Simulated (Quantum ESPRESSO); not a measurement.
# GaP under biaxial strain, [111] free, part 2 of 4

How do the gap, the valleys and the masses of GaP change in a film strained to its substrate, grown along [111]? The cell was relaxed beforehand at this level; its volume lies 1.1 % under that of the starting entry.

Quantum ESPRESSO 7.5; DFT PBEsol, scalar-relativistic, plane waves, GBRV ultrasoft pseudopotentials.

So far, gap (eV): step 4 (band edges, strain +0 %) 1.45; step 6 (strain -0.005) 1.41.

## (8) Band edges, strain +0.5 %

bands.in

```
 &control
  verbosity = 'high'
    calculation='bands',
    prefix='x',
    outdir='./tmp',
    pseudo_dir='./pseudo',
 /
 &system
  nbnd = 20
    ibrav=0,
    nat=2,
    ntyp=2,
    ecutwfc=45.0,
    ecutrho=270.0,
    occupations='smearing',
    smearing='gaussian',
    degauss=0.001,
 /
 &electrons
  diago_full_acc = .true.
  diago_thr_init = 1.0d-9
    conv_thr=1.0d-10,
    mixing_beta=0.7,
    electron_maxstep=100,
 /
 ATOMIC_SPECIES
 Ga     69.7230  Ga.upf
 P      30.9738  P.upf
CELL_PARAMETERS angstrom
    -0.013438698    2.715009244    2.715009244
     2.715009244   -0.013438698    2.715009244
     2.715009244    2.715009244   -0.013438698
ATOMIC_POSITIONS crystal
 Ga     0.000352485   0.000352485   0.000352485
 P      0.749647515   0.749647515   0.749647515
K_POINTS crystal
 212
   0.000072369 -0.431873038 -0.431873038 1
  -0.000013184 -0.414588752 -0.414588752 1
   0.017356655 -0.431958591 -0.414588752 1
   0.017356655 -0.414588752 -0.431958591 1
   0.012233709 -0.419711698 -0.407429367 1
  -0.012209962 -0.419590707 -0.431873038 1
   0.012233709 -0.407429367 -0.419711698 1
  -0.012209962 -0.431873038 -0.419590707 1
      [... 204 more points cut here ...]
```

On the command line:

```
$ OMP_NUM_THREADS=1 mpirun -n 3 pw.x -nk 3 -in bands.in > bands.out
```

Log:

```text
[banner, memory and clock lines left out]
Program PWSCF v.7.5

     Atomic positions and unit cell read from directory:
     ./tmp/x.save/

     Message from routine setup:
     using ibrav=0 with symmetry is DISCOURAGED, use correct ibrav instead

     G-vector sticks info

     bravais-lattice index     =            0
     lattice parameter (alat)  =       7.2558  a.u.
     unit-cell volume          =     272.1154 (a.u.)^3
     number of atoms/cell      =            2
     number of atomic types    =            2
     number of electrons       =        24.00
[...]
18.0706  19.6466  21.6181  21.6202

          k =-0.6093 0.0230-0.0015 (  1380 PWs)   bands (ev):

[...]
18.3583  19.7621  21.2073  21.2992

          k =-0.6093-0.0015 0.0230 (  1380 PWs)   bands (ev):

[...]
18.3583  19.7621  21.2073  21.2992

     [... levels at further points cut ...]
          k = 0.0106-0.0106-0.0106 (  1405 PWs)   bands (ev):

   -86.1749 -86.1749 -86.1747  -6.8185  -6.8182  -6.8180  -6.7153  -6.7153
    -4.8628   7.6290   7.6648   7.7196   9.4886  11.4855  11.4872  11.5766
    16.2952  17.3715  17.3720  19.9623

     XML data file, pseudopotentials, collected wavefunctions
```

Run time: 26 s. Hardware: 3 MPI ranks of Intel Xeon at 2.80GHz (Skylake/Cascade Lake), shared host; peak memory 0.13 GiB.

Principal masses from central differences at 0.008 and 0.03 1/Å; none where several bands meet, where no mass tensor could be fitted or where the gap at the point is too small for a parabola; 0.04 and 0.08 1/Å away from Γ, extrapolated to zero step, since the plane-wave count jumps with k; none for the valence maximum, since another band lies close below it and the curvature changes within a few kT or between the two step lengths. Band extrema:

```
      band            point       k1       k2       k3  valleys in the zone  degeneracy  E - E_VBM (eV)  direct gap there (eV)  m1 (m_e)  m2 (m_e)  m3 (m_e)  DOS mass of one valley (m_e)  conductivity mass (m_e)  non-parabolicity (1/eV)
conduction  (0,-0.43,-0.43)  1.00e-4  -0.4319  -0.4319                    6           1           1.419                  4.072     0.203     0.255      1.14                         0.389                    0.308                        -
conduction    (0.5,0.5,0.5)      0.5      0.5      0.5                    1           1           1.481                   2.69     0.131     0.131      1.77                         0.312                    0.189                        -
conduction        (0,0,0.5)        0        0      0.5                    3           1            1.58                  2.724     0.131     0.133       1.8                         0.316                    0.191                        -
   valence                Γ        0        0        0                    1           1               0                  1.731         -         -         -                             -                        -                        -
```

The gap is 1.419 eV, -27 meV against the first member of the series.

## (9) Cell, strain -1 %

The cell differs from the one that the last finished run ended in (α 60.3 → 59.4°, β 60.3 → 59.4°, γ 60.3 → 59.4°; other edges change by under 0.2 %).

relax.in

```
 &control
    calculation='relax',
    prefix='x',
    outdir='./tmp',
    pseudo_dir='./pseudo',
    tprnfor=.true.,
    tstress=.true.,
    forc_conv_thr=1.5d-04,
    etot_conv_thr=1.0d-06,
    nstep=40,
 /
 &system
    ibrav=0,
    nat=2,
    ntyp=2,
    ecutwfc=45.0,
    ecutrho=270.0,
    occupations='smearing',
    smearing='gaussian',
    degauss=0.001,
 /
 &electrons
    conv_thr=1.0d-10,
    mixing_beta=0.7,
    electron_maxstep=100,
 /
 &ions
 /
ATOMIC_SPECIES
 Ga     69.7230  Ga.upf
 P      30.9738  P.upf
CELL_PARAMETERS angstrom
     0.026497166    2.714222004    2.714222004
     2.714222004    0.026497166    2.714222004
     2.714222004    2.714222004    0.026497166
ATOMIC_POSITIONS crystal
 Ga     0.000000000   0.000000000   0.000000000
 P      0.750000000   0.750000000   0.750000000
K_POINTS automatic
 8 8 8 0 0 0
```

On the command line:

```
$ OMP_NUM_THREADS=1 mpirun -n 3 pw.x -nk 3 -in relax.in > relax.out
```

Log:

```text
[banner, memory and clock lines left out]
Program PWSCF v.7.5

     Message from routine setup:
     using ibrav=0 with symmetry is DISCOURAGED, use correct ibrav instead

     G-vector sticks info

     bravais-lattice index     =            0
     lattice parameter (alat)  =       7.2539  a.u.
     unit-cell volume          =     265.9232 (a.u.)^3
     number of atoms/cell      =            2
     number of atomic types    =            2
[...]
bfgs converged in   5 scf cycles and   4 bfgs steps
     (criteria: energy <  1.0E-06 Ry, force <  1.5E-04 Ry/Bohr)

     End of BFGS Geometry Optimization

     Final energy             =    -430.5305276309 Ry

     File ./tmp/x.bfgs deleted, as requested
Begin final coordinates

ATOMIC_POSITIONS (crystal)
Ga              -0.0007184991       -0.0007184991       -0.0007184991
P                0.7507184991        0.7507184991        0.7507184991
End final coordinates

     XML data file, charge density, pseudopotentials, collected wavefunctions
[key lines of the parts left out:]
!    total energy              =    -430.53052763 Ry
the Fermi energy is     9.0194 ev
convergence has been achieved in   3 iterations
```

It took 40 s on 3 MPI ranks; peak memory 0.13 GiB; 2 min of CPU time.

Relaxation path:

```
step  energy less that of the first step (eV)  largest force (eV/Å)
   1                                   0.0000                0.1377
   2                                  -0.0006                0.0816
   3                                  -0.0009                0.0173
   4                                  -0.0009                0.0001
   5                                  -0.0009                0.0001
```

The relaxed structure:

```
CELL_PARAMETERS angstrom
0.02650 2.71422 2.71422
2.71422 0.02650 2.71422
2.71422 2.71422 0.02650
ATOMIC_POSITIONS crystal
Ga 0.99928 0.99928 0.99928
P 0.75072 0.75072 0.75072
```

With a free strain of +0.46 %, built into this cell, the stress on the free axis is gone.

## (10) Band edges, strain -1 %

bands.in

```
 &control
  verbosity = 'high'
    calculation='bands',
    prefix='x',
    outdir='./tmp',
    pseudo_dir='./pseudo',
 /
 &system
  nbnd = 20
    ibrav=0,
    nat=2,
    ntyp=2,
    ecutwfc=45.0,
    ecutrho=270.0,
    occupations='smearing',
    smearing='gaussian',
    degauss=0.001,
 /
 &electrons
  diago_full_acc = .true.
  diago_thr_init = 1.0d-9
    conv_thr=1.0d-10,
    mixing_beta=0.7,
    electron_maxstep=100,
 /
 ATOMIC_SPECIES
 Ga     69.7230  Ga.upf
 P      30.9738  P.upf
CELL_PARAMETERS angstrom
     0.026497166    2.714222004    2.714222004
     2.714222004    0.026497166    2.714222004
     2.714222004    2.714222004    0.026497166
ATOMIC_POSITIONS crystal
 Ga    -0.000718499  -0.000718499  -0.000718499
 P      0.750718499   0.750718499   0.750718499
K_POINTS crystal
 212
   0.000241939 -0.436070612 -0.436070612 1
   0.000410625 -0.418791338 -0.418791338 1
   0.017521213 -0.435901926 -0.418791338 1
   0.017521213 -0.418791338 -0.435901926 1
   0.012579510 -0.423733041 -0.411634028 1
  -0.011857073 -0.423971599 -0.436070612 1
   0.012579510 -0.411634028 -0.423733041 1
  -0.011857073 -0.436070612 -0.423971599 1
      [... 204 more points cut here ...]
```

On the command line:

```
$ OMP_NUM_THREADS=1 mpirun -n 3 pw.x -nk 3 -in bands.in > bands.out
```

Log:

```text
[banner, memory and clock lines left out]
Program PWSCF v.7.5

     Atomic positions and unit cell read from directory:
     ./tmp/x.save/

     Message from routine setup:
     using ibrav=0 with symmetry is DISCOURAGED, use correct ibrav instead

     G-vector sticks info

     bravais-lattice index     =            0
     lattice parameter (alat)  =       7.2539  a.u.
     unit-cell volume          =     265.9232 (a.u.)^3
     number of atoms/cell      =            2
     number of atomic types    =            2
     number of electrons       =        24.00
[...]
18.6687  20.0389  21.9747  21.9825

          k =-0.6199 0.0276 0.0032 (  1355 PWs)   bands (ev):

[...]
19.0153  20.1861  21.6275  21.6660

          k =-0.6199 0.0032 0.0276 (  1355 PWs)   bands (ev):

[...]
19.0153  20.1861  21.6275  21.6660

     [... levels at further points cut ...]
          k = 0.0106-0.0106-0.0106 (  1369 PWs)   bands (ev):

   -85.8938 -85.8936 -85.8936  -6.5496  -6.5493  -6.5487  -6.4389  -6.4389
    -4.7295   7.9050   8.0061   8.0365   9.9723  11.7204  11.8760  11.8786
    16.7104  17.7128  17.7138  20.3514

     XML data file, pseudopotentials, collected wavefunctions
```

Run time: 25 s. Hardware: 3 MPI ranks; peak memory 0.13 GiB; 74 s of CPU time.

Principal masses from central differences at 0.008 and 0.03 1/Å; none where several bands meet, where no mass tensor could be fitted or where the gap at the point is too small for a parabola; 0.04 and 0.08 1/Å away from Γ, extrapolated to zero step, since the plane-wave count jumps with k. Band extrema:

```
      band            point       k1       k2       k3  valleys in the zone  degeneracy  E - E_VBM (eV)  direct gap there (eV)  m1 (m_e)  m2 (m_e)  m3 (m_e)  DOS mass of one valley (m_e)  conductivity mass (m_e)  non-parabolicity (1/eV)
conduction  (0,-0.44,-0.44)  2.00e-4  -0.4361  -0.4361                    6           1           1.364                  4.078     0.183     0.293      1.31                         0.413                    0.311                        -
conduction    (0.5,0.5,0.5)      0.5      0.5      0.5                    1           1           1.773                  2.907     0.135     0.135      1.85                         0.323                    0.196                        -
conduction        (0,0,0.5)        0        0      0.5                    3           1            1.57                  2.769      0.13     0.135       1.8                         0.317                    0.192                        -
   valence                Γ        0        0        0                    1           2               0                  1.905         -         -         -                             -                        -                        -
```

The gap is 1.364 eV, -83 meV against the first member of the series.

## (11) Cell, strain +1 %

The cell differs from the one that the last finished run ended in (α 59.4 → 60.6°, β 59.4 → 60.6°, γ 59.4 → 60.6°; other edges change by under 0.2 %).

relax.in: that of step 9 with these lines changed.

```diff
@@ -32,5 +32,5 @@
 CELL_PARAMETERS angstrom
-     0.026497166    2.714222004    2.714222004
-     2.714222004    0.026497166    2.714222004
-     2.714222004    2.714222004    0.026497166
+    -0.026497166    2.715525144    2.715525144
+     2.715525144   -0.026497166    2.715525144
+     2.715525144    2.715525144   -0.026497166
 ATOMIC_POSITIONS crystal
```

On the command line:

```
$ OMP_NUM_THREADS=1 mpirun -n 3 pw.x -nk 3 -in relax.in > relax.out
```

Log:

```text
[banner, memory and clock lines left out]
Program PWSCF v.7.5

     Message from routine setup:
     using ibrav=0 with symmetry is DISCOURAGED, use correct ibrav instead

     G-vector sticks info

     bravais-lattice index     =            0
     lattice parameter (alat)  =       7.2573  a.u.
     unit-cell volume          =     274.2195 (a.u.)^3
     number of atoms/cell      =            2
     number of atomic types    =            2
[...]
bfgs converged in   4 scf cycles and   3 bfgs steps
     (criteria: energy <  1.0E-06 Ry, force <  1.5E-04 Ry/Bohr)

     End of BFGS Geometry Optimization

     Final energy             =    -430.5307981673 Ry

     File ./tmp/x.bfgs deleted, as requested
Begin final coordinates

ATOMIC_POSITIONS (crystal)
Ga               0.0006815889        0.0006815889        0.0006815889
P                0.7493184111        0.7493184111        0.7493184111
End final coordinates

     XML data file, charge density, pseudopotentials, collected wavefunctions
[key lines of the parts left out:]
!    total energy              =    -430.53079817 Ry
the Fermi energy is     8.4280 ev
convergence has been achieved in   5 iterations
```

Wall time 33 s (3 MPI ranks); peak memory 0.13 GiB.

With a free strain of -0.46 %, built into this cell, the stress on the free axis is gone.

## (12) Band edges, strain +1 %

bands.in

```
 &control
  verbosity = 'high'
    calculation='bands',
    prefix='x',
    outdir='./tmp',
    pseudo_dir='./pseudo',
 /
 &system
  nbnd = 20
    ibrav=0,
    nat=2,
    ntyp=2,
    ecutwfc=45.0,
    ecutrho=270.0,
    occupations='smearing',
    smearing='gaussian',
    degauss=0.001,
 /
 &electrons
  diago_full_acc = .true.
  diago_thr_init = 1.0d-9
    conv_thr=1.0d-10,
    mixing_beta=0.7,
    electron_maxstep=100,
 /
 ATOMIC_SPECIES
 Ga     69.7230  Ga.upf
 P      30.9738  P.upf
CELL_PARAMETERS angstrom
    -0.026497166    2.715525144    2.715525144
     2.715525144   -0.026497166    2.715525144
     2.715525144    2.715525144   -0.026497166
ATOMIC_POSITIONS crystal
 Ga     0.000681589   0.000681589   0.000681589
 P      0.749318411   0.749318411   0.749318411
K_POINTS crystal
 212
   0.000266160 -0.432851568 -0.432851568 1
   0.000097474 -0.415563998 -0.415563998 1
   0.017553730 -0.433020254 -0.415563998 1
   0.017553730 -0.415563998 -0.433020254 1
   0.012371039 -0.420746689 -0.408403252 1
  -0.012077277 -0.420508131 -0.432851568 1
   0.012371039 -0.408403252 -0.420746689 1
  -0.012077277 -0.432851568 -0.420508131 1
      [... 204 more points cut here ...]
```

On the command line:

```
$ OMP_NUM_THREADS=1 mpirun -n 3 pw.x -nk 3 -in bands.in > bands.out
```

Log:

```text
[banner, memory and clock lines left out]
Program PWSCF v.7.5

     Atomic positions and unit cell read from directory:
     ./tmp/x.save/

     Message from routine setup:
     using ibrav=0 with symmetry is DISCOURAGED, use correct ibrav instead

     G-vector sticks info

     bravais-lattice index     =            0
     lattice parameter (alat)  =       7.2573  a.u.
     unit-cell volume          =     274.2195 (a.u.)^3
     number of atoms/cell      =            2
     number of atomic types    =            2
     number of electrons       =        24.00
[...]
17.9327  19.5375  21.4402  21.4487

          k =-0.6094 0.0217-0.0028 (  1385 PWs)   bands (ev):

[...]
18.1890  19.6393  21.0212  21.1309

          k =-0.6094-0.0028 0.0217 (  1385 PWs)   bands (ev):

[...]
18.1890  19.6393  21.0212  21.1309

     [... levels at further points cut ...]
          k = 0.0106-0.0106-0.0106 (  1405 PWs)   bands (ev):

   -86.2681 -86.2681 -86.2677  -6.9081  -6.9073  -6.9071  -6.8070  -6.8070
    -4.9065   7.5094   7.5457   7.6507   9.3174  11.3587  11.3600  11.5412
    16.1616  17.2599  17.2610  19.8316

     XML data file, pseudopotentials, collected wavefunctions
```

It took 23 s on 3 MPI ranks; peak memory 0.13 GiB; 68 s of CPU time.

Principal masses from central differences at 0.008 and 0.03 1/Å; none where several bands meet, where no mass tensor could be fitted or where the gap at the point is too small for a parabola; 0.04 and 0.08 1/Å away from Γ, extrapolated to zero step, since the plane-wave count jumps with k. Band extrema:

```
      band            point       k1       k2       k3  valleys in the zone  degeneracy  E - E_VBM (eV)  direct gap there (eV)  m1 (m_e)  m2 (m_e)  m3 (m_e)  DOS mass of one valley (m_e)  conductivity mass (m_e)  non-parabolicity (1/eV)
conduction  (0,-0.43,-0.43)  3.00e-4  -0.4329  -0.4329                    6           1            1.39                  4.024     0.186     0.292      1.22                         0.404                    0.312                        -
conduction    (0.5,0.5,0.5)      0.5      0.5      0.5                    1           1           1.354                  2.619      0.13      0.13      1.75                         0.309                    0.187                        -
conduction        (0,0,0.5)        0        0      0.5                    3           1           1.546                  2.686      0.13     0.134       1.8                         0.315                    0.191                        -
   valence                Γ        0        0        0                    1           1               0                  1.627    0.0818     0.844     0.844                         0.388                    0.206                      9.1
```

The gap is 1.354 eV, -92 meV against the first member of the series.

## (13) Cell, strain -1.5 %

The cell differs from the one that the last finished run ended in (α 60.6 → 59.0°, β 60.6 → 59.0°, γ 60.6 → 59.0°; other edges change by under 0.2 %).

relax.in: that of step 11 with these lines changed.

```diff
@@ -32,5 +32,5 @@
 CELL_PARAMETERS angstrom
-    -0.026497166    2.715525144    2.715525144
-     2.715525144   -0.026497166    2.715525144
-     2.715525144    2.715525144   -0.026497166
+     0.040005906    2.714156377    2.714156377
+     2.714156377    0.040005906    2.714156377
+     2.714156377    2.714156377    0.040005906
 ATOMIC_POSITIONS crystal
```

On the command line:

```
$ OMP_NUM_THREADS=1 mpirun -n 3 pw.x -nk 3 -in relax.in > relax.out
```

Log:

```text
[banner, memory and clock lines left out]
Program PWSCF v.7.5

     Message from routine setup:
     using ibrav=0 with symmetry is DISCOURAGED, use correct ibrav instead

     G-vector sticks info

     bravais-lattice index     =            0
     lattice parameter (alat)  =       7.2539  a.u.
     unit-cell volume          =     263.8895 (a.u.)^3
     number of atoms/cell      =            2
     number of atomic types    =            2
[...]
bfgs converged in   5 scf cycles and   4 bfgs steps
     (criteria: energy <  1.0E-06 Ry, force <  1.5E-04 Ry/Bohr)

     End of BFGS Geometry Optimization

     Final energy             =    -430.5299862459 Ry

     File ./tmp/x.bfgs deleted, as requested
Begin final coordinates

ATOMIC_POSITIONS (crystal)
Ga              -0.0010975276       -0.0010975276       -0.0010975276
P                0.7510975276        0.7510975276        0.7510975276
End final coordinates

     XML data file, charge density, pseudopotentials, collected wavefunctions
[key lines of the parts left out:]
!    total energy              =    -430.52998625 Ry
the Fermi energy is     9.1485 ev
convergence has been achieved in   2 iterations
```

Elapsed: 33 s, on 3 MPI ranks; peak memory 0.13 GiB; 99 s of CPU time.

With a free strain of +0.71 %, built into this cell, the stress on the free axis is gone.

(Part 2 of 4 ends here.)

[Launcher and loader lines and one remark on files are left out of these logs.]

[Logs are printed without paths, hosts, clocks, repeated set-up lines and the standing remarks that a program may print on its own settings, such as how far it seeks lower states.]

[Hosts, paths, dates, database ids (printed as entryN), source tags and the programs' standing remarks are cut or masked in the printed files.]
